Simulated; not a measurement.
# Phonons of Be (Im-3m, 1 atom in the cell) against volume

Wanted: mode Grüneisen parameters of Be (Im-3m, 1 atom in the cell).

Calculated with an electronic-structure code; DFT PBEsol, scalar-relativistic, plane waves, PAW.

This is not the structure that Be takes at ambient pressure and room temperature (hexagonal, No. 194); it is a model or a phase of other conditions.

**1. Starting point**

Symmetry: Im-3m, No. 229, cubic system. Conventional cell: a = 2.493 Å, b = 2.493 Å, c = 2.493 Å, α = 90.00°, β = 90.00°, γ = 90.00°. Nearest to Be lie 8 Be at 2.16 Å.

Coordinates:

```cif
data_structure
_symmetry_space_group_name_H-M 'P 1'
_symmetry_Int_Tables_number 1
_cell_length_a 2.1589
_cell_length_b 2.1589
_cell_length_c 2.1589
_cell_angle_alpha 109.471
_cell_angle_beta 109.471
_cell_angle_gamma 109.471
_cell_volume 7.75
loop_
_atom_site_label
_atom_site_type_symbol
_atom_site_fract_x
_atom_site_fract_y
_atom_site_fract_z
_atom_site_occupancy
Be1 Be 0.00000 0.00000 0.00000 1
```

**2. Phonons on a q mesh**

The cell comes from relaxations at this level that are not shown. Stability and thermal properties need the whole zone. Linear response on a 6×6×6 q mesh gives force constants as far as a supercell of that size would.

File input.yaml:

```yaml
crystal:
  lattice:
    - [-1.2464343307, 1.2464343307, 1.2464343307]
    - [1.2464343307, -1.2464343307, 1.2464343307]
    - [1.2464343307, 1.2464343307, -1.2464343307]
  atoms:
    - { symbol: Be, position: [0.0, 0.0, 0.0] }
kpoints:
  mp_grid: { grid: [24, 24, 24] }
hamiltonian:
  xc: pbesol
scf:
  occupations: { method: methfessel_paxton, width: 0.15 }
output:
  eigenvalues: true
phonons:
  method: dfpt
  qmesh: [6, 6, 6]
  temperatures: { t_max: 1000, t_step: 50 }
  qpath:
    path:
      - [[0.0, 0.0, 0.0], [0.5, -0.5, 0.5], [0.0, 0.0, 0.5], [0.0, 0.0, 0.0], [0.25, 0.25, 0.25], [0.5, -0.5, 0.5]]
      - [[0.25, 0.25, 0.25], [0.0, 0.0, 0.5]]
    npoints: 10
```

Launch:

```sh
$ dft run input.yaml --threads 4 --pin off --max-ram 7168MiB --backend cpu --events-out ev --progress --plain --runs-dir out
```

Numbers of over 12 decimals in the logs are rounded to 6 here.

The log of the run:

```text
Engine: dft, aarch64-unknown-linux-gnu
Pseudopotentials: kind: paw
Pseudopotential: Be, paw, valence charge 2, recommended cutoff 420 eV (normal), Be.paw
Functional definition: PBEsol
  exchange = pbesol_x
  correlation = pbesol_c
Crystal: 1 atoms, lattice volume = 7.746 Å³
Basis set: ecut = 420 eV, 141 PW (Γ), exchange–correlation on 30×30×30 points (8 copies of the dense FFT grid, shifted against one another)
Bands: 5, of which v1, the nominal top of the filled ones, is band 1 counted from 1 (0 counted from 0)
Symmetry: 48 space group operations
k-points: 413 of 13824
Non-local potential: Be, projectors of the file, l = 0: 2, l = 1: 2, l = 2: 1
PAW form: soft (Blöchl's): semilocal exchange-correlation on the pseudo side does not see the compensation charge
PAW frozen core: Be, regenerated for the run's functional, and the local potential with it (the file was generated under x = pbe(κ = 0.804, μ = 0.219515), c = pbe(β = 0.066725))
PAW one-centre angular grid: Be, 110 points (default); XC on 64 Gauss nodes
Initial density: superposition of atomic densities (neutral atoms: chi_scale 0, normalization atom), corrected by the library's trained network
Initial wavefunctions: pseudopotential atomic-orbital guess
Functional: x = pbesol(κ = 0.804, μ = 0.123457), c = pbesol(β = 0.046)
SCF iter   1: F=—  HF=-90.251449 eV  |F-HF|=—  |Δ(HF+E_count)|=         —  Δρ=6.59e-4  dr2=1.81e-5  ethr=1.77e-3  ⟨swp⟩=4.5  Hψ=18911  notcnv=0
preconditioner: auto → none  [metal: Δε(μ)=0.047 eV  Ē_g=19.158 eV  σ=0.150 eV  W_gap=0.26  n_scr=0 (ndim 8)  ℏωp=18.9 eV  f_vac=0.000  D(μ)=0.20/eV (n_scr^D=0)]
SCF iter   2: F=—  HF=-90.251406 eV  |F-HF|=—  |Δ(HF+E_count)|=   4.24e-5  S|Δr|=    0.00e0  Δρ=3.05e-4  dr2=3.68e-6  ethr=9.06e-7  ⟨swp⟩=1.8  Hψ=5720  notcnv=0
SCF iter   3: F=—  HF=-90.251384 eV  |F-HF|=—  |Δ(HF+E_count)|=   2.20e-5  S|Δr|=    0.00e0  Δρ=1.59e-5  dr2=1.19e-8  ethr=1.84e-7  ⟨swp⟩=2.0  Hψ=2620  notcnv=0
SCF iter   4: F=—  HF=-90.251384 eV  |F-HF|=—  |Δ(HF+E_count)|=   9.94e-9  S|Δr|=    0.00e0  Δρ=9.55e-7  dr2=2.22e-11  ethr=5.96e-10  ⟨swp⟩=1.0  Hψ=2210  notcnv=0
SCF iter   5: F=-90.251384 eV  HF=-90.251384 eV  |F-HF|=3.98e-13  |Δ(HF+E_count)|=  8.26e-11  S|Δr|=    0.00e0  Δρ=1.79e-7  dr2=6.03e-13  ethr=1.00e-12  ⟨swp⟩=3.9  Hψ=4236  notcnv=0
SCF 1 converged in 5 iterations: F = -90.251384 eV  dr2 = 6.03e-13
  greatest PAW one-centre occupation: 0.352 electrons in one spin orbital (limit 2), on the Be atom at site 0 (counted from 0), in its partial waves of l = 0
NSCF: frozen V_eff on 413 k-points
NSCF: frozen V_eff on 1063 k-points
DFPT response loops at q = (0, 0, 0) (fractional): preconditioner auto → Kerker (q_TF=auto, 2.177 Å⁻¹) (partly filled bands, converged f_vac=0.000); β = 1.00, the filter's whole step (`scf.mixing.beta` (0.50) is not read by the response loops under this deck's `scf.mixing.preconditioner`; to damp them name `kerker` or `kerker_dos`, under which they read `scf.mixing.beta`, and type it under 1.00, their step now; both keys bind the ground state too); Broyden in place of MSR1
NSCF: frozen V_eff on 14400 k-points
DFPT response loops at q = (0, 0, 0.166667) (fractional): mixed as the last ones told, above
NSCF: frozen V_eff on 14400 k-points
DFPT response loops at q = (0, 0, 0.333333) (fractional): mixed as the last ones told, above
NSCF: frozen V_eff on 7228 k-points
DFPT response loops at q = (0, 0, -0.5) (fractional): mixed as the last ones told, above
NSCF: frozen V_eff on 27648 k-points
DFPT response loops at q = (0, 0.166667, 0.166667) (fractional): mixed as the last ones told, above
NSCF: frozen V_eff on 27648 k-points
DFPT response loops at q = (0, 0.166667, 0.333333) (fractional): mixed as the last ones told, above
NSCF: frozen V_eff on 14400 k-points
DFPT response loops at q = (0, 0.333333, 0.333333) (fractional): mixed as the last ones told, above
NSCF: frozen V_eff on 14400 k-points
DFPT response loops at q = (0.166667, 0.166667, 0.166667) (fractional): mixed as the last ones told, above
NSCF: frozen V_eff on 13872 k-points
DFPT response loops at q = (0.166667, 0.166667, 0.333333) (fractional): mixed as the last ones told, above
NSCF: frozen V_eff on 7512 k-points
DFPT response loops at q = (0.166667, 0.166667, -0.166667) (fractional): mixed as the last ones told, above
NSCF: frozen V_eff on 14400 k-points
DFPT response loops at q = (0.166667, 0.333333, -0.333333) (fractional): mixed as the last ones told, above
NSCF: frozen V_eff on 14400 k-points
DFPT response loops at q = (0.166667, -0.5, -0.5) (fractional): mixed as the last ones told, above
NSCF: frozen V_eff on 27648 k-points
DFPT response loops at q = (0.166667, -0.5, -0.333333) (fractional): mixed as the last ones told, above
NSCF: frozen V_eff on 7512 k-points
DFPT response loops at q = (0.333333, 0.333333, -0.333333) (fractional): mixed as the last ones told, above
NSCF: frozen V_eff on 14400 k-points
DFPT response loops at q = (0.333333, -0.5, -0.5) (fractional): mixed as the last ones told, above
NSCF: frozen V_eff on 2126 k-points
DFPT response loops at q = (-0.5, -0.5, -0.5) (fractional): mixed as the last ones told, above
SCF converged after 5 iterations
Stability not checked: this state was not tested for a lower state beside it, because cold or Methfessel-Paxton smearing, or corrected tetrahedra, fill the levels in a way that the test cannot read (fill_not_monotonic; see scf.lower_state_search)
Free energy (F): -90.251384 eV
Harris-Foulkes:  -90.251384 eV  (|F-HF|=3.98e-13)
Internal energy: -90.251161 eV  (E = F + TS)
E sigma→0 (E₀):  -90.251329 eV
Entropy (-TS):   -0.000223 eV (-0.223 meV/atom)
Fermi energy:    9.271385 eV
--- Per-component energies (eV) ---
  E_band       = 6.448203
  E_kinetic    = 21.441864
  E_local      = 3.038273  (includes V_loc(G=0)·N_el)
  E_nonlocal   = 4.305743
  E_hartree    = 0.021032
  E_xc         = -19.804956
  E_vxc        = -21.026770  (∫ρ·V_xc dr)
  E_paw        = -57.219783  (= ΣΔE_a)
  E_vpaw       = -1.352971  (= ΣTr[D̂ρ^β])
  E_aug_tail   = -0.000001  (compensation charges beyond the density's cutoff)
  E_ewald      = -42.042866
  E_core_change = 0.009531  (= ΣΔE_core)
  E_smearing   = -0.000223  (= −TS)
  E_closure    = 0.000000  (closes the sum)
  Σ components = -90.251384   (vs F -90.251384, Δ=0.00e0)
--- Band table (eV; the first three rows and the last of 413) ---
  k-point 0: bands = ["-3.1499", "28.7640", "28.7640", "28.7640", "40.1041"]
  k-point 1: bands = ["-3.0888", "28.4593", "28.5058", "28.6906", "39.2553"]
  k-point 2: bands = ["-2.9057", "27.5214", "27.8301", "28.4737", "37.4712"]
  k-point 412: bands = ["13.1612", "13.1612", "13.1612", "19.0405", "19.0405"]
--- Phonons (Γ-DFPT): 1 representative perturbation + reference (Σ response iterations 3) ---
  ASR residual: 1.627e-5 → 0.000e0 eV/Å²; symmetrization residual: 6.291e-16 eV/Å²
  ASR residual per site (eV/Å²): 1.63e-5
  Γ frequencies (cm⁻¹): 0.00 0.00 0.00
--- Phonons (arbitrary-q DFPT): 16 irreducible q on the 6×6×6 mesh ---
  q = [0.0000, 0.0000, 0.0000] (star 1, of the zone-centre solve; hermiticity 4.95e-12, symmetrization 3.87e-11): -0.00 -0.00 0.00
  q = [0.0000, 0.0000, 0.1667] (star 12, 2 solved perturbations in 10956 linear systems a pass and spin channel, the states on 7200 of 13824 k-point pairs; hermiticity 6.16e-16, symmetrization 1.73e-14): 80.29 317.31 362.42
  q = [0.0000, 0.0000, 0.3333] (star 12, 2 solved perturbations in 10956 linear systems a pass and spin channel, the states on 7200 of 13824 k-point pairs; hermiticity 5.78e-17, symmetrization 5.51e-15): 58.80 531.34 582.36
  q = [0.0000, 0.0000, -0.5000] (star 6, 2 solved perturbations in 5577 linear systems a pass and spin channel, the states on 3614 of 13824 k-point pairs; hermiticity 5.30e-12, symmetrization 3.08e-12): -39.98 604.92 669.75
  q = [0.0000, 0.1667, 0.1667] (star 24, 2 solved perturbations in 21024 linear systems a pass and spin channel, the states on 13824 of 13824 k-point pairs; hermiticity 2.82e-9, symmetrization 6.56e-15): 212.96 340.20 592.12
  q = [0.0000, 0.1667, 0.3333] (star 48, 3 solved perturbations on 13824 of 13824 k-point pairs: no pair is spared here; hermiticity 1.31e-9, symmetrization 4.58e-18): 268.94 535.98 657.15
  q = [0.0000, 0.3333, 0.3333] (star 8, 1 solved perturbation on 7200 of 13824 k-point pairs; hermiticity 1.79e-15, symmetrization 5.57e-15): 422.19 561.25 561.25
  q = [0.1667, 0.1667, 0.1667] (star 8, 1 solved perturbation on 7200 of 13824 k-point pairs; hermiticity 7.73e-16, symmetrization 7.47e-15): 276.70 276.70 686.11
  q = [0.1667, 0.1667, 0.3333] (star 12, 2 solved perturbations in 10692 linear systems a pass and spin channel, the states on 6936 of 13824 k-point pairs; hermiticity 1.09e-15, symmetrization 5.34e-15): 269.15 510.67 552.54
  q = [0.1667, 0.1667, -0.1667] (star 6, 2 solved perturbations in 5784 linear systems a pass and spin channel, the states on 3756 of 13824 k-point pairs; hermiticity 1.29e-15, symmetrization 6.70e-15): 358.60 379.44 379.44
  q = [0.1667, 0.3333, -0.3333] (star 24, 3 solved perturbations on 7200 of 13824 k-point pairs; hermiticity 6.65e-10, symmetrization 8.54e-16): 398.05 543.42 588.86
  q = [0.1667, -0.5000, -0.5000] (star 12, 2 solved perturbations in 10956 linear systems a pass and spin channel, the states on 7200 of 13824 k-point pairs; hermiticity 1.85e-10, symmetrization 9.11e-11): 397.33 619.14 679.63
  q = [0.1667, -0.5000, -0.3333] (star 24, 2 solved perturbations in 21024 linear systems a pass and spin channel, the states on 13824 of 13824 k-point pairs; hermiticity 1.15e-9, symmetrization 3.93e-15): 494.33 580.85 651.49
  q = [0.3333, 0.3333, -0.3333] (star 6, 2 solved perturbations in 5784 linear systems a pass and spin channel, the states on 3756 of 13824 k-point pairs; hermiticity 2.90e-16, symmetrization 2.50e-15): 594.14 594.14 603.48
  q = [0.3333, -0.5000, -0.5000] (star 12, 2 solved perturbations in 10956 linear systems a pass and spin channel, the states on 7200 of 13824 k-point pairs; hermiticity 1.26e-10, symmetrization 6.33e-11): 595.00 637.42 641.71
  q = [-0.5000, -0.5000, -0.5000] (star 1, 1 solved perturbation on 1063 of 13824 k-point pairs; hermiticity 1.19e-11, symmetrization 5.94e-12): 664.63 664.63 664.63
  sum rule: each row above includes the acoustic sum rule's correction from the zone centre's row sums; it moved no ω² by more than (0.70 cm⁻¹)²
  mesh force constants: q→R imaginary residual 0.00e0; ASR residual 1.627e-5 → 0.000e0 eV/Å²; symmetrization residual 8.882e-15 eV/Å²
  interpolated dispersion: 62 rows × 3 modes
  density of states and harmonic sums: on the 36×36×36 q-mesh, interpolated from the force constants of a 6×6×6 supercell (no non-analytic term)
  largest difference from the sums on the solved wave vectors: F 5.00e-3 eV, S 8.53e-6 and C_V 3.54e-6 eV/K
  zero-point energy: 0.088432 eV/cell   skipped modes (ω ≤ 0): 6, of them read as no rigid motion or as one in doubt: 3 (6.430e-4 modes/cell left out, lowest -39.98 cm⁻¹)   left out of the sums: 2.36e-4 of the cell's modes: C_V's classical limit lies that fraction below 3 k_B per atom; for a crystal, a wire or a layer, F and S can be off by more, and a phonons.interpolated_qmesh denser along its periods is the remedy for the sampling
```

Wall time 2.6 min (4 threads of Arm Neoverse V1, shared host); peak memory 1.5 GiB; 8.7 min of CPU time.

In the SCF lines HF is the Harris–Foulkes energy and dr2 the Hartree energy of the density residual, in eV; the loop may stop once dr2 is under the threshold and the program's other checks hold. Hψ counts applications of the Hamiltonian.

Numbers from this step:

* volume per atom: 7.746 Å³
* gap on the k-mesh: 0 eV
* sum-rule residual before enforcement: 1.63e-5 eV/Å²
* lowest frequency on the path: -39.98 cm⁻¹
* highest frequency on the path or at a solved wavevector: 686.1 cm⁻¹
* lowest mode on the q mesh (acoustic modes at Γ apart): -39.98 cm⁻¹

Frequencies (cm⁻¹) solved at each irreducible wavevector; negative means imaginary. Frequencies by wavevector, by row:

| q in reciprocal lattice units | star | mode 1 | mode 2 | mode 3 |
| --- | --- | --- | --- | --- |
| 0 0 0 | 1 | 0 | 0 | 0 |
| 0 0 0.1667 | 12 | 80.3 | 317.3 | 362.4 |
| 0 0 0.3333 | 12 | 58.8 | 531.3 | 582.4 |
| 0 0 -0.5 | 6 | -40 | 604.9 | 669.8 |
| 0 0.1667 0.1667 | 24 | 213 | 340.2 | 592.1 |
| 0 0.1667 0.3333 | 48 | 268.9 | 536 | 657.1 |
| 0 0.3333 0.3333 | 8 | 422.2 | 561.2 | 561.2 |
| 0.1667 0.1667 0.1667 | 8 | 276.7 | 276.7 | 686.1 |
| 0.1667 0.1667 0.3333 | 12 | 269.1 | 510.7 | 552.5 |
| 0.1667 0.1667 -0.1667 | 6 | 358.6 | 379.4 | 379.4 |
| 0.1667 0.3333 -0.3333 | 24 | 398.1 | 543.4 | 588.9 |
| 0.1667 -0.5 -0.5 | 12 | 397.3 | 619.1 | 679.6 |
| 0.1667 -0.5 -0.3333 | 24 | 494.3 | 580.9 | 651.5 |
| 0.3333 0.3333 -0.3333 | 6 | 594.1 | 594.1 | 603.5 |
| 0.3333 -0.5 -0.5 | 12 | 595 | 637.4 | 641.7 |
| -0.5 -0.5 -0.5 | 1 | 664.6 | 664.6 | 664.6 |

Symmetry leaves 16 wavevectors to solve. The lowest mode among them, the acoustic zeros apart, lies at q = (0, 0, -0.5) and is imaginary, 40.0i cm⁻¹, so the energy falls along it.

**3. Relaxing at another volume, volume ratio 0.97**

The volume is scaled by 0.97 and held; symmetry leaves nothing to relax, so this is a single point. The modes can then be followed against volume.

input.yaml, the sections that differ from step 2:

```yaml
crystal:
  lattice:
    - [-1.2338432241, 1.2338432241, 1.2338432241]
    - [1.2338432241, -1.2338432241, 1.2338432241]
    - [1.2338432241, 1.2338432241, -1.2338432241]
  atoms:
    - { symbol: Be, position: [0.0, 0.0, 0.0] }
output:
  forces: true
  stress: true
  eigenvalues: true
# kpoints, hamiltonian, scf: as in step 2
# phonons: removed
```

The log of the run:

```text
[...]
Crystal: 1 atoms, lattice volume = 7.513 Å³
Basis set: ecut = 420 eV, 141 PW (Γ), exchange–correlation on 30×30×30 points (8 copies of the dense FFT grid, shifted against one another)
Bands: 5, of which v1, the nominal top of the filled ones, is band 1 counted from 1 (0 counted from 0)
Symmetry: 48 space group operations
[...]
k-points: 413 of 13824
[...]
Internal energy: -90.248277 eV  (E = F + TS)
E sigma→0 (E₀):  -90.248478 eV
Entropy (-TS):   -0.000269 eV (-0.269 meV/atom)
Fermi energy:    9.571780 eV
[...]
--- Stress (GPa, compression-positive) ---
        4.007993      -0.000000      -0.000000
        0.000000       4.007993       0.000000
        0.000000       0.000000       4.007993
  P = ⅓ Tr σ = 4.0080 GPa (40.080 kbar)
--- Band table (eV; the first three rows and the last of 413) ---
[...]
[key lines of the parts left out:]
SCF converged after 3 iterations
Free energy (F): -90.248546 eV
```

Elapsed: 0.55 s, on 4 threads; peak memory 0.27 GiB.

Numbers from this step:

| Property | Result |
| --- | --- |
| pressure | 4.008 GPa |
| volume per atom | 7.513 Å³ |

The run ends at a pressure of 4.01 GPa.

**4. Phonons at the other volume, volume ratio 0.97**

The phonons are repeated at this volume on the same k and q meshes.

input.yaml, the sections that differ from step 3:

```yaml
output:
  eigenvalues: true
phonons:
  method: dfpt
  qmesh: [6, 6, 6]
  temperatures: { t_max: 1000, t_step: 50 }
  qpath:
    path:
      - [[0.0, 0.0, 0.0], [0.5, -0.5, 0.5], [0.0, 0.0, 0.5], [0.0, 0.0, 0.0], [0.25, 0.25, 0.25], [0.5, -0.5, 0.5]]
      - [[0.25, 0.25, 0.25], [0.0, 0.0, 0.5]]
    npoints: 10
# crystal, kpoints, hamiltonian, scf: as in step 3
```

The log of the run:

```text
[...]
Crystal: 1 atoms, lattice volume = 7.513 Å³
Basis set: ecut = 420 eV, 141 PW (Γ), exchange–correlation on 30×30×30 points (8 copies of the dense FFT grid, shifted against one another)
Bands: 5, of which v1, the nominal top of the filled ones, is band 1 counted from 1 (0 counted from 0)
Symmetry: 48 space group operations
k-points: 413 of 13824
[...]
SCF iter   1: F=—  HF=-90.248613 eV  |F-HF|=—  |Δ(HF+E_count)|=         —  Δρ=6.41e-4  dr2=1.52e-5  ethr=1.77e-3  ⟨swp⟩=4.4  Hψ=18757  notcnv=0
[...]
SCF iter   5: F=-90.248546 eV  HF=-90.248546 eV  |F-HF|=2.13e-13  |Δ(HF+E_count)|=  7.19e-11  S|Δr|=    0.00e0  Δρ=1.70e-7  dr2=4.93e-13  ethr=1.00e-12  ⟨swp⟩=4.0  Hψ=4320  notcnv=0
SCF 1 converged in 5 iterations: F = -90.248546 eV  dr2 = 4.93e-13
[...]
NSCF: frozen V_eff on 413 k-points
WARN: eigensolver did not converge in 2 slots of this pass, the one above among them; of largest residual over every band (k=60): 1 band(s) unlocked (lowest unlocked band 4, counted from 0; max residual 2.57e-5 eV among the unlocked bands, 2.57e-5 eV over every band); of lowest unlocked band (k=1): band 4
[...]
SCF converged after 5 iterations
[...]
Free energy (F): -90.248546 eV
[...]
Internal energy: -90.248277 eV  (E = F + TS)
E sigma→0 (E₀):  -90.248478 eV
Entropy (-TS):   -0.000269 eV (-0.269 meV/atom)
Fermi energy:    9.571785 eV
[...]
--- Band table (eV; the first three rows and the last of 413) ---
[...]
ASR residual: 1.231e-5 → 0.000e0 eV/Å²; symmetrization residual: 1.151e-16 eV/Å²
  ASR residual per site (eV/Å²): 1.23e-5
  Γ frequencies (cm⁻¹): 0.00 0.00 0.00
--- Phonons (arbitrary-q DFPT): 16 irreducible q on the 6×6×6 mesh ---
[...]
interpolated dispersion: 62 rows × 3 modes
[...]
zero-point energy: 0.092201 eV/cell   skipped modes (ω ≤ 0): 3   left out of the sums: 2.14e-5 of the cell's modes: C_V's classical limit lies that fraction below 3 k_B per atom; for a crystal, a wire or a layer, F and S can be off by more, and a phonons.interpolated_qmesh denser along its periods is the remedy for the sampling
```

Run time: 2.5 min. Hardware: 4 threads; peak memory 1.5 GiB; 8.6 min of CPU time.

Numbers from this step:

| Property | Result |
| --- | --- |
| sum-rule residual before enforcement | 1.23e-5 eV/Å² |
| lowest frequency on the path | 0 cm⁻¹ |
| highest frequency on the path or at a solved wavevector | 712.2 cm⁻¹ |
| mean frequency | 495.8 cm⁻¹ |
| Debye temperature (second moment) | 973 K |
| logarithmic mean frequency | 455.2 cm⁻¹ |
| lowest mode on the q mesh (acoustic modes at Γ apart) | 55.78 cm⁻¹ |
| zero-point energy per atom | 92.2 meV |
| heat capacity at 300 K | 15.76 J/(mol atoms K) |
| vibrational entropy at 300 K | 10.95 J/(mol atoms K) |

Frequencies (cm⁻¹) solved at each irreducible wavevector; negative means imaginary. Frequencies by wavevector, by row:

| q in reciprocal lattice units | star | mode 1 | mode 2 | mode 3 |
| --- | --- | --- | --- | --- |
| 0 0 0 | 1 | 0 | 0 | 0 |
| 0 0 0.1667 | 12 | 87.6 | 326 | 377.2 |
| 0 0 0.3333 | 12 | 88.7 | 546.6 | 607.3 |
| 0 0 -0.5 | 6 | 55.8 | 622.5 | 698.5 |
| 0 0.1667 0.1667 | 24 | 227 | 356.1 | 614 |
| 0 0.1667 0.3333 | 48 | 283.8 | 556.1 | 683.4 |
| 0 0.3333 0.3333 | 8 | 436.1 | 586.9 | 586.9 |
| 0.1667 0.1667 0.1667 | 8 | 298.6 | 298.6 | 712.2 |
| 0.1667 0.1667 0.3333 | 12 | 290.7 | 532 | 579.2 |
| 0.1667 0.1667 -0.1667 | 6 | 376.5 | 392.8 | 392.8 |
| 0.1667 0.3333 -0.3333 | 24 | 412.5 | 561.4 | 614.5 |
| 0.1667 -0.5 -0.5 | 12 | 411.9 | 639.2 | 709.1 |
| 0.1667 -0.5 -0.3333 | 24 | 510.9 | 604.5 | 678.9 |
| 0.3333 0.3333 -0.3333 | 6 | 616.9 | 616.9 | 628 |
| 0.3333 -0.5 -0.5 | 12 | 617.1 | 665 | 666.3 |
| -0.5 -0.5 -0.5 | 1 | 690.7 | 690.7 | 690.7 |

The highest frequency on the path or at a solved wavevector is 712.2 cm⁻¹, +26.1 cm⁻¹ against the base run.

(Part 1 of 2 ends here.)

[Logs are printed without paths, hosts, clocks, repeated set-up lines and the standing remarks that a program may print on its own settings, such as how far it seeks lower states.]

[Hosts, paths, dates, database ids (printed as entryN), source tags and the programs' standing remarks are cut or masked in the printed files.]
